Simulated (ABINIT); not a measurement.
Two runs on SiC (F-43m).

```xyz
2
Lattice="0.0000 2.1790 2.1790 2.1790 0.0000 2.1790 2.1790 2.1790 0.0000" Properties=species:S:1:pos:R:3 pbc="T T T"
Si    0.0000    0.0000    0.0000
C     1.0895    1.0895    1.0895
```

The cell and positions come from the Crystallography Open Database and are kept as given unless a step says otherwise.

The first (ABINIT, G0W0 on LDA, norm-conserving files, 6×6×6 mesh, 103 bands, screening to 244.9 eV, Godby-Needs plasmon pole) moved the gap on the mesh from 1.33 eV to 2.23 eV.

**Question.** What gap does the second give (ABINIT, evGW on LDA, norm-conserving files, 6×6×6 mesh, 103 bands, screening to 244.9 eV, Godby-Needs plasmon pole, carried to self-consistency)?

2.59 eV, that is +0.36 eV from the first. Updating W too weakens the screening and widens the gap further.

In the updated screening the q = 0 part is built from Kohn-Sham bands under a rigid shift, the other q from the quasiparticle levels.

Measured cost of this study's runs, whether or not they are used above (ABINIT, LDA, SiC, 2 atoms, cutoff 37 Ha), all on 8 MPI ranks of Arm Neoverse V2, shared host:

| run | k-mesh | bands | screening cutoff | frequencies | runs | wall time |
| --- | --- | --- | --- | --- | --- | --- |
| SCF | 8×8×8 | – | – | – | 1 | 2.4 s |
| states at fixed density | 6×6×6 | 111 | – | – | 1 | 7.2 s |
| screening | 6×6×6 | 103 | 9 Ha | plasmon pole | 1 | 19 s |
| G0W0 self-energy | 6×6×6 | 103 | 9 Ha | plasmon pole | 1 | 8.1 s |
| screening, one cycle | 6×6×6 | 103 | 9 Ha | plasmon pole | 6 | 2.4 to 18 s each |
| evGW self-energy, one cycle | 6×6×6 | 103 | 9 Ha | plasmon pole | 3 | 2.6 min each |

Each time is that of one step. Some steps read the files of earlier runs, which need not all be listed here.

[Paths, hosts, dates, memory and timing lines, banners, echoed tables and standing remarks are left out of the program output.]

[Logs are printed without paths, hosts, clocks, repeated set-up lines and the standing remarks that a program may print on its own settings, such as how far it seeks lower states.]

[Runs of the session that timed out or met a known fault of the program may be left out.]

[Hosts, paths, dates, database ids (printed as entryN), source tags and the programs' standing remarks are cut or masked in the printed files.]

[G0W0 gaps are taken among the corrected bands and points alone; a level outside them can change the order at an edge.]

[Where the unnamed code stands beside ABINIT at settings called matched, ABINIT's density can come from a denser mesh and the files from another edition; pairs whose starting gaps differed by over 0.03 eV were left out, so agreement reads better than it is.]
